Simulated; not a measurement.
# Sc2Si2O7 (C2/m): Al_Si, q = 0, part 2 of 2

Aim: the structure, spin and electronic states of Al_Si in Sc2Si2O7 (C2/m) with charge 0. The model is a cell of 88 host atoms with 1 Si taken out and 1 Al put in.

Plane-wave PAW DFT, LDA; relaxation and single points of a defect supercell.

So far: Set-up; Relaxation, LDA.

### 3. Single point

Level of this step: plane-wave PAW DFT, LDA; single point of a neutral defect supercell on the structure relaxed with LDA.

The relaxed structure is kept and the sampling changed to a 2×2×2 shifted mesh. This run also reports how far each state near the gap is spread, and the spin density at the nuclei.

The sampling is now a 2×2×2 shifted mesh.

The input, q0_M1.point/input.yaml:

```yaml
crystal:
  checkpoint: "../q0_M1.relax.run"
  host: checkpoint
basis:
  ecutwfc: 420
  xc_grid: 2
hamiltonian:
  xc: lda
kpoints:
  mp_grid: { grid: [2, 2, 2], shift: [0.5, 0.5, 0.5] }
magnetization:
  spin_polarized: true
  initial_magnetization: 1
  spin_locking: { lock_magnetization: hard }
scf:
  occupations: { method: fermi_dirac, width: 0.01 }
  max_iter: 100
output:
  forces: true
  eigenvalues: true
  charged_corrections:
    epsilon: [[3.73, 0.0, 0.05], [0.0, 3.62, 0.0], [0.05, 0.0, 3.43]]
    static_epsilon: [[11.7, 0.0, -0.56], [0.0, 9.65, 0.0], [-0.56, 0.0, 9.06]]
    defect_position: [0.388141, 0.388141, 0.295989]
  eigenstates: { localisation: true }
  populations: true
  efg: {}
  band_densities: [{ bands: [v1, v1] }, { bands: [c1, c1] }]
  write_density: true
  write_potential: true
  volumetric_format: npy
checkpoint:
  write: "../q0_M1.point.run"
  compress: false
  write_wavefunctions: false
  write_every: 100000
```

Started as:

```sh
$ dft run input.yaml --threads 4 --pin off --max-ram 6594MiB --backend cpu --events-out ev --progress --plain --runs-dir out
```

Numbers of over 12 decimals in the logs are rounded to 6 here.

What it wrote:

```text
[...]
crystal.checkpoint: the structure is that of <dir>, a `relax` run, at its step 11: its result, under lda at a charge of 0 e; 88 atoms read, 2 with a starting moment; this run starts in the magnetic order that was found there; [...]
[...]
Crystal: 88 atoms, lattice volume = 980.026 Å³
Basis set: ecut = 420 eV, 19163 PW (Γ), exchange–correlation on 144×144×128 points (8 copies of the dense FFT grid, shifted against one another)
Bands: 376, of which v1, the nominal top of the filled ones, is band 288 counted from 1 (287 counted from 0)
Symmetry: 1 space group operations
[...]
k-points: 4 of 8 (time reversal used)
[...]
Starting moments: Σ|m| = 1 μB on 2 of 88 sites
[...]
SCF iter   1: F=—  HF=-74341.279616 eV  |F-HF|=—  |Δ(HF+E_count)|=         —  Δρ=4.49e-2 (↑4.28e-2 ↓4.49e-2)  dr2=1.05e2  dr2_m=4.77e-1  M=1.000 μB ∫|m|=1.099 μB  β_m=0.30  ethr=3.10e-3  ⟨swp⟩=5.0  Hψ=11204  notcnv=0  defer=320
[...]
SCF iter  17: F=-74306.647309 eV  HF=-74306.647309 eV  |F-HF|=3.20e-10  |Δ(HF+E_count)|=  2.04e-10  Δρ=2.46e-7 (↑2.11e-7 ↓2.46e-7)  dr2=2.11e-9  dr2_m=1.15e-10  M=1.000 μB ∫|m|=1.097 μB  ethr=2.50e-12  ⟨swp⟩=6.0  Hψ=12635  notcnv=0
SCF 1 converged in 17 iterations: F = -74306.647309 eV  dr2 = 2.11e-9
[...]
SCF converged after 17 iterations
[...]
Magnetization: 1.0000 μB (288.0000 up, 287.0000 down)
Absolute magnetization: 1.0984 μB (∫|ρ↑−ρ↓|, with the PAW one-centre terms)
[...]
Per-site moments (μB) at R_I (Å): [(-0.00298006, 0.841182), (-0.00298103, 0.841192), (-0.000320273, 0.663932), [... 85 left out ...]
Free energy (F): -74306.647309 eV
[...]
Internal energy: -74306.646874 eV  (E = F + TS)
E sigma→0 (E₀):  -74306.647091 eV
Entropy (-TS):   -0.000435 eV (-0.005 meV/atom)
Fermi energy:    6.189172 (↑ 8.459856, ↓ 6.187050) eV
[...]
--- Forces (eV/Å), atoms counted from 1 ---
  atom   1  Sc    -0.01403517     0.03145871    -0.02971452
  atom   2  Sc    -0.01356491    -0.03079587    -0.03044587
  [... 1 atom left out ...]
  atom   4  Al    -0.05297176    -0.00739447     0.05160290
  atom   5  O      0.00592456     0.02876771    -0.01502123
  [... 2 atoms left out ...]
  atom   8  O      0.00609664    -0.02092463    -0.00935470
  [... 1 atom left out ...]
  atom  10  O      0.02566949    -0.00090874     0.00241600
  atom  11  O      0.00242356     0.00165288    -0.02101479
  atom  12  Sc     0.00046042     0.01646234     0.00184642
  atom  13  Sc     0.00763151    -0.01808892     0.00173237
  [... 37 atoms left out ...]
  atom  51  O     -0.00309416     0.00556475    -0.00430344
  [... 17 atoms left out ...]
  atom  69  Si     0.05616970    -0.00275326    -0.04883990
  [... 5 atoms left out ...]
  atom  75  O     -0.03134641    -0.00007744     0.00949330
  [... 13 atoms left out ...]
  max |Σ_I F_I| component: 5.85e-6 eV/Å
--- PAW observables at the nuclei: V_zz in 10²¹ V/m², potentials from the cell's mean, atoms counted from 1 ---
  [... 6 lines on atoms farther from the defect left out ...]
  atom   4  Al V_zz =    +2.868075   η = 0.3087   by run symmetry: allowed
            electrostatic potential = -1231.089782 V   contact ρ = 9979.888799 e/Å³   contact ρ_s (e/Å³): all electrons -0.102474, valence -0.105575
  atom   5  O  V_zz =    +1.320772   η = 0.6126   by run symmetry: allowed
[...]
atom   8  O  V_zz =    +1.317633   η = 0.6142   by run symmetry: allowed
[...]
atom  10  O  V_zz =    +7.081260   η = 0.1852   by run symmetry: allowed
[...]
atom  11  O  V_zz =    +4.484683   η = 0.1811   by run symmetry: allowed
[...]
atom  12  Sc V_zz =    -3.809778   η = 0.6504   by run symmetry: allowed
[...]
atom  13  Sc V_zz =    -3.813866   η = 0.6505   by run symmetry: allowed
[...]
atom  51  O  V_zz =    +4.439122   η = 0.2117   by run symmetry: allowed
[...]
atom  69  Si V_zz =    +1.415532   η = 0.1847   by run symmetry: allowed
[...]
atom  75  O  V_zz =    -7.701402   η = 0.5135   by run symmetry: allowed
[...]
--- Band table (eV; the first three rows and the last of 8) ---
[...]
[... further k-points left out ...]
--- Löwdin populations: 88 sites ---
  site symbol       q [e]    m [muB]
     0     Sc      9.7562    -0.0069
     1     Sc      9.7562    -0.0069
  [... 1 atom left out ...]
     3     Al      1.8126    -0.0124
     4      O      6.7286     0.0089
  [... 2 atoms left out ...]
     7      O      6.7287     0.0087
  [... 1 atom left out ...]
     9      O      6.6106     0.3453
    10      O      6.7232     0.0291
    11     Sc      9.7525    -0.0005
    12     Sc      9.7525    -0.0005
  [... 37 atoms left out ...]
    50      O      6.7354     0.0034
  [... 17 atoms left out ...]
    68     Si      2.3644    -0.0107
  [... 5 atoms left out ...]
    74      O      6.6918     0.2806
  [... 13 atoms left out ...]
  spilling = 0.007781 (of n_electrons = 575.000000)
--- Band densities, each state counted as filled ---
  window                                       electrons  max residual (eV)  cut levels
  bands: [v1, v1]                    1.000000 + 1.000000             2.5e-6           0
  bands: [c1, c1]                    1.000000 + 1.000000             6.2e-5           0
```

Run time: 5.9 min. Hardware: 4 threads of Arm Neoverse V2, shared host; peak memory 4.7 GiB; 23 min of CPU time.

Under LDA at a 2×2×2 shifted mesh the largest force component on this structure is 0.06 eV/Å.

From eigenstates.tsv, first k-point; energies on the run's zero. The participation number counts the atoms that a state is spread over, of 88; bands count from 0.

| spin | band | energy (eV) | occupation | participation | largest share on | share |
| --- | --- | --- | --- | --- | --- | --- |
| down | 281 | 5.959 | 1.00 | 22.0 | O43 | 0.09 |
| down | 282 | 5.969 | 1.00 | 30.8 | O5 | 0.07 |
| down | 283 | 6.015 | 1.00 | 14.8 | O43 | 0.12 |
| down | 284 | 6.045 | 1.00 | 15.7 | O33 | 0.12 |
| down | 285 | 6.045 | 1.00 | 15.8 | O87 | 0.15 |
| down | 286 | 6.118 | 1.00 | 19.0 | O21 | 0.16 |
| down | 287 | 6.248 | 0.00 | 6.8 | O10 | 0.29 |
| down | 288 | 10.862 | 0.00 | 20.2 | Sc67 | 0.11 |
| down | 289 | 11.011 | 0.00 | 21.0 | Sc79 | 0.10 |
| down | 290 | 11.012 | 0.00 | 19.3 | Sc24 | 0.11 |
| down | 291 | 11.042 | 0.00 | 23.5 | Sc2 | 0.07 |
| up | 282 | 5.949 | 1.00 | 19.5 | O65 | 0.09 |
| up | 283 | 5.960 | 1.00 | 31.3 | O5 | 0.06 |
| up | 284 | 6.005 | 1.00 | 14.8 | O43 | 0.12 |
| up | 285 | 6.034 | 1.00 | 15.3 | O55 | 0.12 |
| up | 286 | 6.036 | 1.00 | 13.1 | O87 | 0.15 |
| up | 287 | 6.124 | 1.00 | 21.6 | O21 | 0.14 |
| up | 288 | 10.860 | 0.00 | 20.1 | Sc67 | 0.11 |
| up | 289 | 11.009 | 0.00 | 21.4 | Sc79 | 0.10 |
| up | 290 | 11.011 | 0.00 | 19.6 | Sc24 | 0.10 |
| up | 291 | 11.040 | 0.00 | 23.5 | Sc2 | 0.07 |
| up | 292 | 11.228 | 0.00 | 19.3 | Sc78 | 0.11 |

Under LDA at the first k-point of a 2×2×2 shifted mesh, the highest filled state is spin up, spread over 22 of 88 atoms, and the lowest empty one, 0.12 eV above it, is spin down, spread over 7 of 88 atoms.

Löwdin populations of the atoms near the centre, and their excess over far atoms of the same element, which can also hold differences between inequivalent host sites (the log counts sites from 0):

| atom | distance from the centre (Å) | electrons | excess |
| --- | --- | --- | --- |
| Al4 | 0.17 | 1.813 | - |
| O75 | 1.58 | 6.692 | -0.048 |
| O10 | 1.73 | 6.611 | -0.130 |
| O5 | 1.78 | 6.729 | -0.012 |
| O8 | 1.79 | 6.729 | -0.012 |
| O11 | 2.42 | 6.723 | -0.017 |
| Si69 | 3.18 | 2.364 | -0.002 |
| Sc13 | 3.27 | 9.753 | 0.000 |

The largest moments in the atoms' spheres: O10 0.27, O75 0.20, O77 0.11, O7 0.02, O6 0.02, O11 0.02 μB.

Contact couplings A = (2/3) μ0 ge μB gN μN ρs / (2S h), for each element's most abundant magnetic isotope:

| atom | isotope | distance from the centre (Å) | contact spin density (e/Å³) | A (MHz) |
| --- | --- | --- | --- | --- |
| Al4 | 27Al | 0.17 | -0.102 | -17.7 |
| Si69 | 29Si | 3.18 | -0.100 | 13.2 |
| O75 | 17O | 1.58 | 0.115 | -10.3 |
| O10 | 17O | 1.73 | 0.108 | -9.7 |
| Sc1 | 45Sc | 3.39 | -0.0484 | -7.8 |
| Sc2 | 45Sc | 3.38 | -0.0484 | -7.8 |
| O77 | 17O | 3.84 | 0.0447 | -4.0 |
| Sc79 | 45Sc | 4.90 | -0.0183 | -3.0 |
| Sc78 | 45Sc | 4.90 | -0.0183 | -3.0 |
| Si3 | 29Si | 3.38 | -0.0171 | 2.3 |

Spin density in the ac plane at fractional y = 0.386, through the centre, with atoms of Sc and Al and Si within 0.45 Å of it.

Ten even steps from '_' (-0.32 × 1e-2 e/Å³) to '@' (4.47 × 1e-2 e/Å³), each cell a mean:
```
____________________________________________________________
____________________________________________________________
____________________________________________________________
____________________________________________________________
____________________________________________________________
____________________________________________________________
____________________________________________________________
____________________________________________________________
____________________________________________________________
____________________________________________________________
____________________________________________________________
____________________________________________________________
____________________________________________________________
____________________________________________________________
____________________________________________________________
____________________________________________________________
____________________________________________________________
____________________________________________________________
____________________________..______________________________
__________________::==::____....____________________________
________________..**@@++____________________________________
________________..++##--____________________________________
________________..::::..____________________________________
____________________________________________________________
```
Columns run along a (10.6 Å), rows up along c (9.3 Å). Atoms in or near the plane, at fractional coordinates: Sc at (0.15, 0.99), Al at (0.38, 0.30), Sc at (0.16, 0.50), Si at (0.39, 0.79), Sc at (0.65, 0.00), Si at (0.89, 0.30), Sc at (0.66, 0.50), Si at (0.89, 0.80).

Valence density in the ac plane at fractional y = 0.386, through the centre, with atoms of Sc and Al and Si within 0.45 Å of it. It is the smooth field of the valence electrons, not physical close to the nuclei.

Ten steps, logarithmic in the rise over the least value, from '0' (0.0 e/Å³) to '9' (5.6 e/Å³), each cell a mean:
```
334799753321223333688743321233
433466545443345543455445543345
432223356654455432122356654455
321001345553344321001345553344
210001234432234310001234431234
210000123433343210000123333333
210000013454433210000013454433
100000123554322100000123454322
000012224554211000012223443211
001256533332100001245533332100
012589852221000012588752211000
224799862211011223799852210011
334799753321123333688743321233
543466545432234433455445543345
432123455542234432122356654455
321001345431133321001345553344
310001233321123210000234442234
210000112222233210000123333333
210000012333333210000013454433
100000123444322110000123554322
000011124543211000011224553211
000244433432100001245433332100
012578743221000012588752211000
223799852211011223799852110011
```
Columns run along a (10.6 Å), rows up along c (9.3 Å). Atoms in or near the plane, at fractional coordinates: Sc at (0.15, 0.99), Al at (0.38, 0.30), Sc at (0.16, 0.50), Si at (0.39, 0.79), Sc at (0.65, 0.00), Si at (0.89, 0.30), Sc at (0.66, 0.50), Si at (0.89, 0.80).

Electrostatic potential energy in the ac plane at fractional y = 0.386, through the centre, with atoms of Sc and Al and Si within 0.45 Å of it. With pseudopotentials it is smooth inside the atoms' cores, unlike the true potential.

Ten even steps from '_' (-45 eV) to '@' (13 eV), each cell a mean:
```
@@@@##++....==##%%@@@@@@@@@@@@@@@@##++::..==##%%@@@@@@@@@@@@
@@@@%%**++++##%%%%@@@@@@@@@@@@@@@@%%##****##%%%%@@@@@@%%@@@@
@@@@@@%%%%%%%%%%%%%%##****##%%@@@@@@%%%%%%@@%%######****##%%
@@@@@@@@@@@@@@@@%%##==..__--##@@@@@@@@@@@@@@@@%%##--____--##
@@@@@@@@@@@@@@@@%%**..____..##@@@@@@@@@@@@@@@@%%**..____::##
@@@@@@@@@@@@@@@@%%**..____--##@@@@@@@@@@@@@@@@%%**..____==%%
@@@@@@@@@@@@@@@@@@##++==++##%%@@@@@@@@@@@@@@@@@@%%++==++##@@
@@@@@@@@@@@@@@@@@@%%%%%%%%@@@@@@@@@@@@@@@@@@@@@@%%%%%%%%@@@@
@@@@@@@@%%%%%%@@@@@@@@@@@@@@@@@@@@@@@@%%%%%%@@@@@@@@@@@@@@@@
@@@@@@%%******%%@@@@@@@@@@@@@@@@@@@@%%##****%%@@@@@@@@@@@@@@
@@@@%%**::..--**%%@@@@@@@@@@@@@@@@%%**--::==**%%@@@@@@@@@@@@
@@@@##==____::**%%@@@@@@@@@@@@@@@@##==..__::**%%@@@@@@@@@@@@
@@@@##++....==##%%@@@@@@@@@@@@@@@@%%++::::==##@@@@@@@@@@@@@@
@@@@%%##++**##%%@@@@@@%%%%@@@@@@@@%%##****##%%%%@@@@@@%%@@@@
@@@@@@%%%%%%@@@@%%%%##****##%%@@@@@@%%%%%%@@@@%%%%##****##%%
@@@@@@@@@@@@@@@@%%##**####**%%@@@@@@@@@@@@@@@@%%##==....--##
@@@@@@@@@@@@@@@@%%**##%%##**%%@@@@@@@@@@@@@@@@%%**..____::##
@@@@@@@@@@@@@@@@%%****##**##%%@@@@@@@@@@@@@@@@%%**..____--##
@@@@@@@@@@@@@@@@@@%%##**##%%@@@@@@@@@@@@@@@@@@@@%%++==++##@@
@@@@@@@@@@@@@@@@@@@@%%%%@@@@@@@@@@@@@@@@@@@@@@@@%%%%%%%%@@@@
@@@@@@@@@@%%@@@@@@@@@@@@@@@@@@@@@@@@@@%%%%%%@@@@@@@@@@@@@@@@
@@@@@@%%##**##%%@@@@@@@@@@@@@@@@@@@@%%##****%%@@@@@@@@@@@@@@
@@@@%%**==::==##%%@@@@@@@@@@@@@@@@%%**--::==**%%@@@@@@@@@@@@
@@@@##==____::**%%@@@@@@@@@@@@@@@@##==____::**%%@@@@@@@@@@@@
```
Columns run along a (10.6 Å; values clipped at the 3rd and 97th percentile), rows up along c (9.3 Å). Atoms in or near the plane, at fractional coordinates: Sc at (0.15, 0.99), Al at (0.38, 0.30), Sc at (0.16, 0.50), Si at (0.39, 0.79), Sc at (0.65, 0.00), Si at (0.89, 0.30), Sc at (0.66, 0.50), Si at (0.89, 0.80).

From the caveats of place-levels on the LDA run of this state at a 2×2×2 shifted mesh, each cut to its opening words:

- charge 0 (1 μB): its displacements don't fall off away from the defect: farther atoms stand 0.033 Å off the host's places
- charge 0 (1 μB): it set out from the moments of a save, which an earlier run chose

### 4. Outcome

```yaml
charge: 0
total_moment: 1.00 μB, locked in the input
energy_gained_in_the_first_finished_relaxation_of_this_state_as_set_up: 1.79 eV, from the randomly displaced start
largest_displacement_from_the_ideal_sites: 0.18 Å
neighbours_of_al4: O 1.73, O 1.73, O 1.74, O 1.75, O 2.26, Sc 3.13, Sc 3.13 Å
move_of_al4_off_its_site: 0.18 Å
highest_filled_state_at_the_first_k_point: spin up, spread over 22 of 88 atoms
lowest_empty_state_at_the_first_k_point: 0.12 eV above it, spin down, spread over 7 of 88 atoms
largest_moment_in_an_atom_s_sphere: 0.27 μB on O10
largest_contact_hyperfine_coupling: -17.7 MHz (27Al, Al4)
```

At charge 0 the cell relaxes by 1.79 eV from its start (a figure that depends in part on that start) in its first finished relaxation; after the last one (LDA) atoms stand up to 0.18 Å from the ideal sites; at the first k-point the highest filled state is spread over 22 of 88 atoms and the lowest empty one lies 0.12 eV above it. place-levels (LDA) holds charge 0 at 1 μB, and puts (0/−1) at 0.29 eV above the valence top, with a gap of 4.45 eV. The energy fell by 1.786 eV from the randomly displaced start; against the sites as typed, O11 ends farthest off, by 0.18 Å, once the mean shift is taken out. What this leaves open: LDA makes the gap too small and tends to spread out bound carriers.

[Logs are printed without paths, hosts, clocks, repeated set-up lines and the standing remarks that a program may print on its own settings, such as how far it seeks lower states.]

[Hosts, paths, dates, database ids (printed as entryN), source tags and the programs' standing remarks are cut or masked in the printed files.]

[A defect's name tells the site on which it was built; relaxed atoms can leave that site.]

[For some hosts the program warned that the k-mesh of the response run may be too coarse for force constants and the static dielectric constant; such warnings are not shown here.]
